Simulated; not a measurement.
# Monolayer MoSeS: surface electronic structure

How far below the vacuum do the levels of monolayer MoSeS lie, and where along the normal do they sit?

Program: an electronic-structure code. Level of theory: DFT, LDA, plane-wave PAW, default files, scalar-relativistic, in the first sound run; inputs show where later runs differ. Results are calculated unless marked as measured.

Report form: the programs' logs are mostly left out.

### 1. Starting point

Symmetry: P-3m1, No. 164, trigonal system. The conventional cell has a = 3.253 Å, b = 3.253 Å, c = 13.617 Å, α = 90.00°, β = 90.00°, γ = 120.00°. Nearest to Mo lie 3 S at 2.41 Å and 3 Se at 2.53 Å. Se has 3 Mo at 2.53 Å nearest. S has 3 Mo at 2.41 Å nearest. Farther neighbours and most contacts between anions are not listed.

### 2. The crystal that the slab is cut from

The crystal itself, as given and without relaxation, is the reference for what the surface changes.

Input file input.yaml:

```yaml
crystal:
  lattice:
    - [3.2525112014, 0.0, 0.0]
    - [-1.6262556007, 2.8167573265, 0.0]
    - [0.0, 0.0, 13.61727037]
  atoms:
    - { symbol: Mo, position: [0.0, 0.0, 0.74085225] }
    - { symbol: Mo, position: [0.0, 0.0, 0.25914775] }
    - { symbol: Se, position: [0.3333333333, 0.6666666667, 0.13511245] }
    - { symbol: Se, position: [0.6666666667, 0.3333333333, 0.86488755] }
    - { symbol: S, position: [0.6666666667, 0.3333333333, 0.6294122] }
    - { symbol: S, position: [0.3333333333, 0.6666666667, 0.3705878] }
kpoints:
  mp_grid: { grid: [12, 12, 2] }
scf:
  occupations: { method: fermi_dirac, width: 0.02 }
  n_extra_bands: 12
hamiltonian:
  xc: lda
  pseudopotentials: { kind: paw }
output:
  forces: true
  stress: true
  efg: { contact_densities: true }
  dos:
    projected: true
    de: 0.05
    e_range: [-30, 12]
    nscf_kmesh: { grid: [18, 18, 4] }
```

Run with:

```bash
dft run input.yaml --threads 2 --pin off --max-ram 4096MiB --backend cpu --events-out ev --progress --plain --runs-dir out
```

Elapsed: 19 s, on 2 threads of Arm Neoverse V2, shared host; peak memory 0.63 GiB; 37 s of CPU time.

Numbers from this step:

```yaml
free_energy: -22196.1994 eV
fermi_energy: 10.43 eV
symmetry_operations: 12
pressure: -5.364 GPa
gap_on_the_k_mesh: 0.9758 eV
zero_of_energy: valence-band maximum
share_of_occupied_states_in_no_projected_shell: 0.0099 of the occupied states in the window
```

The DOS has structure finer than the step of the table below, so its rows give means over 0.5 eV, whole bins alone (the curve runs from -16.3 to 6.14 eV). Peaks (eV: height): total -4.26: 12.8, -3.56: 10.8, 1.54: 11.4, 1.84: 10.3; Mo 4d -3.46: 3.75, -1.06: 4.62, 1.54: 8.30, 1.84: 6.56; S 3p -5.36: 2.94, -4.26: 4.11, -3.56: 4.11, -2.16: 2.37; Se 4p -4.26: 3.67, -3.56: 2.74, -2.16: 3.60, -1.76: 3.00; S 3s -12.46: 6.05.

* holds the states left over by the projection beside any projected weight of its own. Table of DOS by E, zero at the valence-band maximum; means over each step; 7 of 8 lines; values in states/eV/cell:

| E (eV) | total | Mo 4d | S 3p | Se 4p | S 3s | Se 4s | Mo 5s |
| --- | --- | --- | --- | --- | --- | --- | --- |
| -15.5 | 0 | 0 | 0 | 0 | 0 | 0 | 0 |
| -15.0 | 0.0327 | 9.9e-5 | 2.1e-4 | 1.3e-4 | 0.00323 | 0.0174 | 0.0116 |
| -14.5 | 0.989 | 0.00842 | 0.00758 | 0.0167 | 0.108 | 0.534 | 0.311 |
| -14.0 | 1.30 | 0.0313 | 0.0123 | 0.0420 | 0.143 | 0.775 | 0.291 |
| -13.5 | 2.18 | 0.0942 | 0.0195 | 0.0645 | 0.434 | 1.31 | 0.240 |
| -13.0 | 6.29 | 0.531 | 0.0728 | 0.0917 | 1.98 | 3.33 | 0.226 |
| -12.5 | 5.19 | 0.780 | 0.0682 | 0.0153 | 3.61 | 0.608 | 0.0747 |
| -12.0 | 0 | 0 | 0 | 0 | 0 | 0 | 0 |
| -11.5 | 0 | 0 | 0 | 0 | 0 | 0 | 0 |
| -11.0 | 0 | 0 | 0 | 0 | 0 | 0 | 0 |
| -10.5 | 0 | 0 | 0 | 0 | 0 | 0 | 0 |
| -10.0 | 0 | 0 | 0 | 0 | 0 | 0 | 0 |
| -9.5 | 0 | 0 | 0 | 0 | 0 | 0 | 0 |
| -9.0 | 0 | 0 | 0 | 0 | 0 | 0 | 0 |
| -8.5 | 0 | 0 | 0 | 0 | 0 | 0 | 0 |
| -8.0 | 0 | 0 | 0 | 0 | 0 | 0 | 0 |
| -7.5 | 0 | 0 | 0 | 0 | 0 | 0 | 0 |
| -7.0 | 0 | 0 | 0 | 0 | 0 | 0 | 0 |
| -6.5 | 0.0213 | 0.00426 | 0.00563 | 0.00883 | 4.8e-4 | 2.4e-4 | 0.00153 |
| -6.0 | 2.49 | 0.556 | 0.639 | 1.02 | 0.0445 | 0.0267 | 0.165 |
| -5.5 | 6.76 | 2.15 | 2.09 | 2.09 | 0.0597 | 0.0604 | 0.212 |
| -5.0 | 2.99 | 0.865 | 1.02 | 0.962 | 0.0218 | 0.0532 | 0.0305 |
| -4.5 | 4.74 | 1.27 | 1.54 | 1.41 | 0.141 | 0.134 | 0.155 |
| -4.0 | 5.01 | 1.37 | 1.60 | 1.45 | 0.166 | 0.148 | 0.181 |
| -3.5 | 7.37 | 2.53 | 2.68 | 1.88 | 0.0814 | 0.0421 | 0.0366 |
| -3.0 | 4.08 | 1.77 | 1.39 | 0.809 | 0.0179 | 0.0140 | 0.0153 |
| -2.5 | 4.17 | 1.08 | 1.25 | 1.62 | 0.0697 | 0.0488 | 0.0180 |
| -2.0 | 7.22 | 2.19 | 1.92 | 2.81 | 0.0731 | 0.0731 | 0.0231 |
| -1.5 | 3.58 | 1.07 | 0.935 | 1.41 | 0.0152 | 0.0393 | 0.0244 |
| -1.0 | 5.99 | 3.59 | 1.33 | 0.827 | 0.0477 | 0.0221 | 0.0529 |
| -0.5 | 1.40 | 0.922 | 0.303 | 0.125 | 0.0128 | 0.00865 | 0.00651 |
| 0.0 | 0.183 | 0.0993 | 0.0722 | 0.00306 | 0.00311 | 0.00255 | 5.5e-4 |
| 0.5 | 0 | 0 | 0 | 0 | 0 | 0 | 0 |
| 1.0 | 1.61 | 1.01 | 0.142 | 0.327 | 0.00282 | 0.0337 | 0.0256 |
| 1.5 | 6.50 | 4.38 | 0.670 | 1.14 | 0.0188 | 0.0505 | 0.0723 |
| 2.0 | 8.21 | 4.96 | 1.32 | 1.38 | 0.111 | 0.0694 | 0.116 |
| 2.5 | 5.57 | 2.74 | 1.37 | 1.02 | 0.0981 | 0.0499 | 0.0184 |
| 3.0 | 3.57 | 1.69 | 0.800 | 0.739 | 0.0684 | 0.0482 | 0.0125 |
| 3.5 | 5.00 | 2.24 | 1.18 | 1.20 | 0.0878 | 0.0672 | 0.0123 |
| 4.0 | 1.54 | 0.756 | 0.292 | 0.316 | 0.0684 | 0.0451 | 0.00319 |
| 4.5 | 0.00201 | 1.1e-4 | 8.3e-5 | 2.5e-5 | 0 | 6.2e-6 | 5.4e-4 |
| 5.0 | 0.327 | 0.0162 | 0.0136 | 0.00778 | 0.00502 | 0.00481 | 0.0902 |
| 5.5 | 1.02 | 0.0400 | 0.0438 | 0.0366 | 0.0281 | 0.0245 | 0.310 |

This run's widths, added to any smearing of the DOS itself: Gaussian 0.45 eV, Lorentzian 0.1 eV plus 0.03 an eV of depth. Table of intensity by binding energy, zero at the valence-band maximum; values in % of the maximum within 13 eV:

| binding energy (eV) | 100 eV | 1486.7 eV | 5414.7 eV |
| --- | --- | --- | --- |
| -1 | 0.999 | 1.01 | 0.433 |
| 0 | 5.63 | 5.41 | 1.82 |
| 1 | 61.3 | 76.4 | 24.7 |
| 2 | 86.6 | 86.4 | 38.0 |
| 3 | 67.3 | 58.5 | 21.6 |
| 4 | 85.2 | 70.4 | 32.4 |
| 5 | 55.6 | 46.7 | 20.5 |
| 6 | 36.2 | 34.8 | 16.5 |
| 7 | 3.17 | 2.93 | 1.53 |
| 8 | 1.62 | 1.51 | 0.972 |
| 9 | 1.47 | 1.41 | 1.09 |
| 10 | 2.00 | 1.94 | 1.70 |
| 11 | 4.29 | 4.15 | 3.80 |
| 12 | 28.7 | 26.2 | 22.6 |
| 13 | 90.8 | 95.5 | 98.1 |
| 14 | 25.3 | 29.8 | 34.5 |
| 15 | 6.38 | 7.36 | 8.49 |
| 16 | 1.83 | 1.99 | 2.12 |

Maxima picked by a test of local sharpness, so broad peaks and shoulders can be missing; peaks within 0.45 eV of a curve's cut are left out. Valence peaks, by row:

| photon energy (eV) | binding energy (eV) | height (% of the maximum within 13 eV) | main shell | its share (%) |
| --- | --- | --- | --- | --- |
| 100 | 12.78 | 99.18 | S 3s | 64.69 |
| 100 | 5.381 | 79.09 | S 3p | 72.36 |
| 100 | 4.231 | 94.88 | S 3p | 69.22 |
| 100 | 3.481 | 100 | S 3p | 75.22 |
| 100 | 2.131 | 89.93 | S 3p | 67.01 |
| 100 | 1.081 | 63.8 | S 3p | 64.96 |
| 1487 | 12.83 | 100 | Se 4s | 44.75 |
| 1487 | 5.431 | 69.07 | Mo 4d | 44.04 |
| 1487 | 4.231 | 78.1 | Mo 4d | 39.02 |
| 1487 | 3.481 | 81.52 | Mo 4d | 49.47 |
| 1487 | 2.081 | 88.82 | Se 4p | 43.46 |
| 1487 | 1.031 | 77.81 | Mo 4d | 70.91 |
| 5415 | 12.93 | 100 | Se 4s | 64.25 |
| 5415 | 5.481 | 29.64 | Se 4p | 54.11 |
| 5415 | 4.231 | 37.28 | Se 4p | 44.79 |
| 5415 | 3.531 | 31.96 | Se 4p | 49.39 |
| 5415 | 2.081 | 39.03 | Se 4p | 61.43 |
| 5415 | 1.131 | 25.76 | Mo 4d | 47.3 |

The spectra weight each projected shell by its atomic cross section (Dirac–Hartree–Slater) and angular factor, for unpolarised light with the analyser at 60° from the beam. Broadening, on top of any smearing of the DOS itself: a Gaussian of 0.45 eV and a Lorentzian of 0.1 eV plus 0.03 times the binding energy (full widths), Fermi edge at 300 K. Curves are cut 10 eV under the photon energy, above any shell that the free atom's threshold puts out of reach, or at the lower edge of the window: 16.3 eV at 100 eV, 16.3 eV at 1486.7 eV and 16.3 eV at 5414.7 eV. Dipole terms alone, which is rough above 3 keV; no background, satellites or final-state effects.

How the area divides among the shells (%):

| shell | 100 eV | 1486.7 eV | 5414.7 eV |
| --- | --- | --- | --- |
| Mo 5s | 0.7 | 0.9 | 2.3 |
| Mo 4d | 8.8 | 35.4 | 13.9 |
| Se 4s | 11.1 | 16.5 | 36.6 |
| Se 4p | 9.7 | 23.8 | 24.5 |
| S 3s | 19.4 | 14.5 | 19.1 |
| S 3p | 50.1 | 8.7 | 3.4 |

At this lattice the functional leaves a pressure of -5.4 GPa, which narrows the bands against the functional's own equilibrium.

### 3. Relaxing the atoms

System of this step: MoSeS. The cell holds 3 atoms: 1 S, 1 Mo and 1 Se. Cell: a = 3.253 Å, b = 3.253 Å, c = 18.207 Å, α = 90.0°, β = 90.0°, γ = 120.0°. It derives from MoSeS. How the cell was made: sheets cut from a layered crystal; 1 sheet. Regions: L1, 1 atom (1 S); L2, 1 atom (1 Mo); L3, 1 atom (1 Se). Vacuum lies along c.

Levels and vacuum steps follow bond lengths, so the atoms are relaxed first. A dipole correction cancels the field between unlike faces. A dispersion term is on. Its parameters are those fitted for PBE, a rough choice beside LDA, which binds strongly by itself.

Input file input.yaml:

```yaml
crystal:
  lattice:
    - [3.252511201, 0.0, 0.0]
    - [-1.626255601, 2.816757327, 0.0]
    - [0.0, 0.0, 18.2065315064]
  atoms:
    - { symbol: S, position: [0.333333333, 0.666666667, 0.588059922] }
    - { symbol: Mo, position: [0.0, 0.0, 0.504710203] }
    - { symbol: Se, position: [0.333333333, 0.666666667, 0.411940078] }
kpoints:
  mp_grid: { grid: [6, 6, 1] }
scf:
  occupations: { method: fermi_dirac, width: 0.02 }
  n_extra_bands: 8
hamiltonian:
  xc: lda
  pseudopotentials: { kind: paw }
  dispersion: d3bj
output:
  forces: true
  write_potential: true
  volumetric_format: []
efield:
  axis: 3
  dipole_correction: true
relax:
  f_tol: 0.03
  max_steps: 45
```

Run time: 4 s. Hardware: 2 threads; peak memory 0.37 GiB; 7.6 s of CPU time.

The steps of the relaxation:

| step | energy less that of the first step (eV) | largest force component (eV/Å) |
| --- | --- | --- |
| 1 | 0.0000 | 0.5287 |
| 2 | -0.0025 | 0.6213 |
| 3 | -0.0157 | 0.0427 |
| 4 | -0.0158 | 0.0080 |

The run keeps the 6 symmetry operations that it works with, so distortions that break them were not tested.

The atoms that moved most (Å):

| atom | dx | dy | dz | length |
| --- | --- | --- | --- | --- |
| Se3 | 0.000 | 0.000 | 0.030 | 0.030 |
| S1 | 0.000 | 0.000 | -0.029 | 0.029 |

The relaxed structure:

```xyz
3
Lattice="3.2525 0.0000 0.0000 -1.6263 2.8168 0.0000 0.0000 0.0000 18.2065" Properties=species:S:1:pos:R:3
S     0.0000    1.8778   10.6776
Mo    0.0000    0.0000    9.1881
Se    0.0000    1.8778    7.5299
```

A gap read on the k-mesh alone can miss the band edges.

Numbers from this step:

| Quantity | Value |
| --- | --- |
| free energy | -11099.0273 eV |
| Fermi energy | 0.6018 eV |
| symmetry operations | 6 |
| gap on the k-mesh | 1.296 eV |
| ionisation potential, upper face | 6.153 eV |
| upper vacuum level less the lowest empty level (Kohn–Sham affinity) | 4.857 eV |
| ionisation potential, lower face | 5.448 eV |

The relaxation ends 5.3 meV an atom lower, with a largest force component of 0.0080 eV/Å.

### 4. Bands by layer

The main run: bands along the zone's path, the projected DOS and the planar potential.

Input file input.yaml:

```yaml
crystal:
  lattice:
    - [3.2525112015, 3.0e-10, 0.0]
    - [-1.626255601, 2.8167573264, 0.0]
    - [0.0, 0.0, 18.2065315064]
  atoms:
    - { symbol: S, position: [0.3333333333, 0.6666666667, 0.586468387] }
    - { symbol: Mo, position: [0.0, 0.0, 0.504660496] }
    - { symbol: Se, position: [0.3333333333, 0.6666666667, 0.41358132] }
kpoints:
  mp_grid: { grid: [12, 12, 1] }
scf:
  occupations: { method: fermi_dirac, width: 0.02 }
  n_extra_bands: 8
hamiltonian:
  xc: lda
  pseudopotentials: { kind: paw }
output:
  forces: true
  write_potential: true
  volumetric_format: []
  efg: { contact_densities: true }
  dos:
    projected: true
    de: 0.05
    e_range: [-30, 12]
    method: { smearing: { sigma: 0.12, scheme: gaussian } }
  eigenstates:
    kpoints:
      - [0.33333333, 0.33333333, 0.0]
      - [0.31666667, 0.31666667, 0.0]
      - [0.3, 0.3, 0.0]
      - [0.28333333, 0.28333333, 0.0]
      - [0.26666667, 0.26666667, 0.0]
      - [0.25, 0.25, 0.0]
      # [... 40 more points ...]
      - [0.36666667, 0.26666667, 0.0]
      - [0.35, 0.3, 0.0]
    e_range: [-8.0, 6.0]
    unfold:
      supercell_matrix: [[1, 0, 0], [0, 1, 0], [0, 0, 1]]
      layers:
        axis: 3
        edges: [0.192239, 0.435133, 0.458325, 0.541675, 0.564867, 0.807761]
efield:
  axis: 3
  dipole_correction: true
```

The job ended after 12 s (2 threads; peak memory 0.48 GiB).

Numbers from this step:

```yaml
free_energy: -11098.0385 eV
fermi_energy: 0.6062 eV
share_of_occupied_states_in_no_projected_shell: 0.0103 of the occupied states in the window
ionisation_potential_upper_face: 6.154 eV
upper_vacuum_level_less_the_lowest_empty_level_kohn_sham_affinity: 4.858 eV
ionisation_potential_lower_face: 5.447 eV
```

A(k,E), total over k along the path and E. Zero: valence-band maximum.

Ten even steps from '0' (0.0 eV⁻¹) to '9' (4.9 eV⁻¹), each cell a mean:
```
000233310000000000133333433200
100000013100000023202333342001
454320000369797510231000001664
002334466775556665200132333100
001354444300000134666643332000
332002210000000000000000000333
000000000000000000000000000000
000000000000000000000000000000
320000002333333320000000000133
013333342000000023200133332200
000023333332123332246543300000
003420000235854334764322342100
330003333233223111000011122133
100120015646564653320000001201
335533342231002322012334343443
444433433100000033422110112234
410013210000000000244222221123
331321220000000000101332320034
346432012320001233333000014643
000000000012321000000333332000
000000000000000000000000000000
000000000000000000000000000000
```
Columns: k along the path (Å⁻¹) from 0 to 3.05; rows upwards: E (eV) from -7.05 to 4.25.

A(k,E), top over k along the path and E. Zero: valence-band maximum.

Ten even steps from '0' (0.00 eV⁻¹) to '9' (1.22 eV⁻¹), each cell a mean:
```
000122310000000000133323421000
000000023100000023201211232000
334320000369797510231000001443
000113467987777775200000000000
000122221100000012433210000000
000001100000000000000000000000
000000000000000000000000000000
000000000000000000000000000000
000000003544344530000000000010
001123463000000024200133321100
000023211221012221246543300000
014530000012531101343222353200
341003221122122000000011113244
210220026545454654430000001212
568644441230002312013344455765
454433433100000033433211112244
410013210000000001334233321124
441421210000000000101443431034
336432012320001222233000015733
000000000012321000000232221000
000000000000000000000000000000
000000000000000000000000000000
```
Columns: k along the path (Å⁻¹) from 0 to 3.05; rows upwards: E (eV) from -7.05 to 4.25.

A(k,E), middle over k along the path and E. Zero: valence-band maximum.

Ten even steps from '_' (0.00 eV⁻¹) to '@' (2.20 eV⁻¹), each cell a mean:
```
______::------..____________________..------::::==----::____
::____________..::..____________::::..__::--------==::__..::
++##**--::________::==##++**++==..__::==..__________::%%%%++
__..--**====++******++==--==++++++++::____..++==++****..____
____..==##**++==--::__________..--==##%%@@@@##**##**==..____
++**--____::::..____________________________________..++**++
____________________________________________________________
____________________________________________________________
++==____________..----::::::----::____________________::++++
__..**++====----::______________..--::____..------====--..__
________..::::......::......::........==**==::....__________
____......________::==++##++==------++==::......::::....____
::..______::::----::::::....::..::..______________......::::
______....____..++**++%%##%%++**==::--::____________________
__..::::..::::--..----..__..----....__..::::------::..::..__
--------::::--::--..____________----::..::....____..::::::--
::________::....____________________::::::..::::::........::
....__::..__::::____________________..____..........____....
::::--::::::__..----::______::----------::__________::--::::
____________________..::--::::____________..........________
____________________________________________________________
____________________________________________________________
```
Columns: k along the path (Å⁻¹) from 0 to 3.05; rows upwards: E (eV) from -7.05 to 4.25.

A(k,E), bottom over k along the path and E. Zero: valence-band maximum.

Values in eV⁻¹, 12 rows by 16 columns, each cell a mean:
```
0.03 0.07 0.19 0.25 0.18 0.03 0.05 0.04 0.07 0.21 0.26 0.40 0.42 0.48 0.16 0.03
0.30 0.27 0.12 0.08 0.28 0.82 1.10 1.06 0.56 0.15 0.15 0.06 0.04 0.08 0.31 0.32
0.02 0.12 0.30 0.49 0.55 0.26 0.03 0.08 0.39 0.51 0.39 0.24 0.11 0.09 0.06 0.02
0.04 0.01 0.01 0.02 0.02 0.01 0.01 0.01 0.01 0.01 0.01 0.01 0.01 0.01 0.01 0.04
0.10 0.04 0.01 0.01 0.05 0.08 0.09 0.09 0.07 0.02 0.01 0.01 0.01 0.03 0.08 0.10
0.02 0.11 0.28 0.48 0.44 0.35 0.11 0.25 0.40 0.27 0.20 0.38 0.46 0.20 0.05 0.01
0.25 0.34 0.27 0.30 0.26 0.39 0.66 0.52 0.30 0.51 0.58 0.37 0.39 0.57 0.32 0.24
0.35 0.39 0.29 0.17 0.34 0.21 0.09 0.13 0.30 0.14 0.12 0.13 0.14 0.18 0.51 0.36
0.55 0.49 0.44 0.45 0.12 0.02 0.01 0.01 0.08 0.35 0.36 0.17 0.16 0.19 0.31 0.55
0.42 0.35 0.32 0.20 0.12 0.01 0.01 0.01 0.05 0.19 0.27 0.40 0.30 0.27 0.14 0.42
0.25 0.24 0.10 0.02 0.08 0.20 0.19 0.19 0.14 0.03 0.16 0.32 0.32 0.36 0.43 0.25
0.01 0.01 0.00 0.00 0.00 0.00 0.01 0.00 0.00 0.00 0.00 0.01 0.02 0.01 0.01 0.01
```
Columns: k along the path (Å⁻¹) from 0 to 3.05; rows upwards: E (eV) from -7.05 to 4.25.

Peaks of A(k,E) at the labelled points: for each region the eleven nearest the zero at most, each over 6 % of that point's highest, and the highest may be left out; weight and spread sum the levels within three half widths or 0.3 eV, so near peaks share levels. Peaks of the spectral function, the first 40 of 108 rows:

| point | weight on | E (eV) | A (1/eV) | weight near the peak | rms spread of levels (eV) |
| --- | --- | --- | --- | --- | --- |
| K | total | -5.43 | 6.413 | 1 | 0 |
| K | total | -4.71 | 6.386 | 1 | 0 |
| K | total | -4.21 | 6.343 | 1 | 0 |
| K | total | -3.63 | 6.456 | 1 | 0 |
| K | total | -2.99 | 6.278 | 1 | 0 |
| K | total | -2.11 | 6.222 | 1 | 0 |
| K | total | -0.19 | 6.187 | 1 | 0 |
| K | total | 1.31 | 6.174 | 1 | 0 |
| K | total | 2.85 | 6.405 | 1 | 0 |
| K | total | 3.27 | 6.47 | 1 | 0 |
| K | top | -5.43 | 1.551 | 0.242 | 0 |
| K | top | -4.71 | 1.766 | 0.276 | 0 |
| K | top | -4.21 | 1.846 | 0.291 | 0 |
| K | top | -3.63 | 1.575 | 0.242 | 0 |
| K | top | -2.99 | 2.854 | 0.457 | 0 |
| K | top | -2.11 | 1.894 | 0.304 | 0 |
| K | top | -0.19 | 0.469 | 0.075 | 0 |
| K | top | 1.31 | 0.317 | 0.051 | 0 |
| K | top | 2.85 | 1.517 | 0.239 | 0 |
| K | top | 3.27 | 0.63 | 0.095 | 0 |
| K | middle | -5.43 | 1.78 | 0.278 | 0 |
| K | middle | -4.71 | 0.794 | 0.122 | 0 |
| K | middle | -4.21 | 1.545 | 0.244 | 0 |
| K | middle | -3.63 | 2.724 | 0.426 | 0 |
| K | middle | -2.99 | 0.406 | 0.061 | 0 |
| K | middle | -2.11 | 1.9 | 0.306 | 0 |
| K | middle | -0.19 | 4.648 | 0.752 | 0 |
| K | middle | 1.31 | 4.553 | 0.738 | 0 |
| K | middle | 2.85 | 2.949 | 0.457 | 0 |
| K | middle | 3.27 | 4.451 | 0.691 | 0 |
| K | bottom | -5.43 | 1.553 | 0.241 | 0 |
| K | bottom | -4.71 | 2.355 | 0.371 | 0 |
| K | bottom | -4.21 | 1.733 | 0.273 | 0 |
| K | bottom | -3.63 | 1.613 | 0.249 | 0 |
| K | bottom | -2.99 | 2.059 | 0.329 | 0 |
| K | bottom | -2.11 | 1.499 | 0.241 | 0 |
| K | bottom | -0.19 | 0.663 | 0.107 | 0 |
| K | bottom | 1.31 | 0.243 | 0.039 | 0 |
| K | bottom | 2.85 | 1.508 | 0.238 | 0 |
| K | bottom | 3.27 | 0.749 | 0.114 | 0 |

[end of part 1 of 3]

[Logs are printed without paths, hosts, clocks, repeated set-up lines and the standing remarks that a program may print on its own settings, such as how far it seeks lower states.]

[Hosts, paths, dates, database ids (printed as entryN), source tags and the programs' standing remarks are cut or masked in the printed files.]

[Maps of the electrostatic potential energy from the program leave out the sawtooth potential of an applied field or a dipole correction, so their vacuum need not be flat; work functions include it.]
